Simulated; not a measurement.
## ZnS (F-43m): gap on mesh against volume, fitted and tested on a withheld row

The database entry behind the starting cell differs from later determinations by our own check (about 0.1 % short), so it need not match the best structure at ambient conditions.

System: ZnS (F-43m), 1 S and 1 Zn in the cell. From the study “Phonons of ZnS (F-43m) against volume”.

Method: DFT PBE, scalar-relativistic, plane waves, PAW; PAW set soft_1. Settings shared by all rows: cutoff 420 eV. Only the zone centre was solved, so an instability at another wavevector cannot show here.

Each row is one cell with its response, relaxed at fixed volume as far as symmetry leaves anything free; energies are extrapolated to zero smearing, and E0 is that at rest; shape and atoms are relaxed in each cell where symmetry leaves them free.

The table, with one value held back:

| volume (Å³/atom) | gap on mesh (eV) |
| --- | --- |
| 18.148 | 2.4729 |
| 18.551 | 2.3748 |
| 18.954 | 2.2797 |
| 19.358 | 2.1874 |
| 19.761 | 2.0979 |
| 19.963 | 2.0542 |
| 20.164 | 2.0111 |
| 20.568 | 1.9268 |
| 20.971 | 1.8451 |
| 21.374 | ? |

Q: What gap on mesh should the row at volume = 21.374 Å³/atom hold? Fit a suitable law to the other rows.

**Law.** While the same band edges bound the gap, it moves smoothly with the deformation; a parabola in u = ln(V/19.963) holds the slope and its change. In symbols, E_g = c0 + c1 u + c2 u², with gap on mesh in eV.

**Fit.** Least squares on 9 rows gives c0 = 2.05415, c1 = -4.29546 and c2 = 1.02781.

| volume (Å³/atom) | u | computed | fit | computed − fit |
| --- | --- | --- | --- | --- |
| 18.148 | -0.09532 | 2.4729 | 2.47293 | -0.00003 |
| 18.551 | -0.073357 | 2.3748 | 2.37478 | 0.00002 |
| 18.954 | -0.051866 | 2.2797 | 2.27970 | 0.00000 |
| 19.358 | -0.030775 | 2.1874 | 2.18732 | 0.00008 |
| 19.761 | -0.01017 | 2.0979 | 2.09794 | -0.00004 |
| 19.963 | 0 | 2.0542 | 2.05415 | 0.00005 |
| 20.164 | 0.010018 | 2.0111 | 2.01122 | -0.00012 |
| 20.568 | 0.029856 | 1.9268 | 1.92682 | -0.00002 |
| 20.971 | 0.04926 | 1.8451 | 1.84505 | 0.00005 |

The slope at u = 0 is -4.3 eV per unit of ln V, the volume deformation potential of the gap.

**Prediction.** At volume = 21.374 Å³/atom, u = 0.068295, so the law predicts 1.76559 eV. The computed value is 1.7658 eV, 0.00021 above the prediction (under 0.1 % of it). The row lies beyond the fitted rows, so this is an extrapolation. The miss is 3.7 times the rms residual of the fit, 0.00006.

Wall times in the study that this comes from, which may hold more runs than are used here (PBE, ZnS, 2 atoms, cutoff 420 eV), all on 4 threads of Arm Neoverse V1, shared host:

| run | k-mesh | runs | wall time |
| --- | --- | --- | --- |
| cell relaxation | 10×10×10 | 1 | 4 s |
| cell relaxation | 12×12×12 | 1 | 5.6 s |
| DFPT phonons and Raman tensors | 12×12×12 | 1 | 2 min |
| SCF | 12×12×12 | 9 | 1.3 to 1.9 s each |
| DFPT phonons | 12×12×12 | 9 | 33 to 38 s each |

[Hosts, paths, dates, database ids (printed as entryN), source tags and the programs' standing remarks are cut or masked in the printed files.]
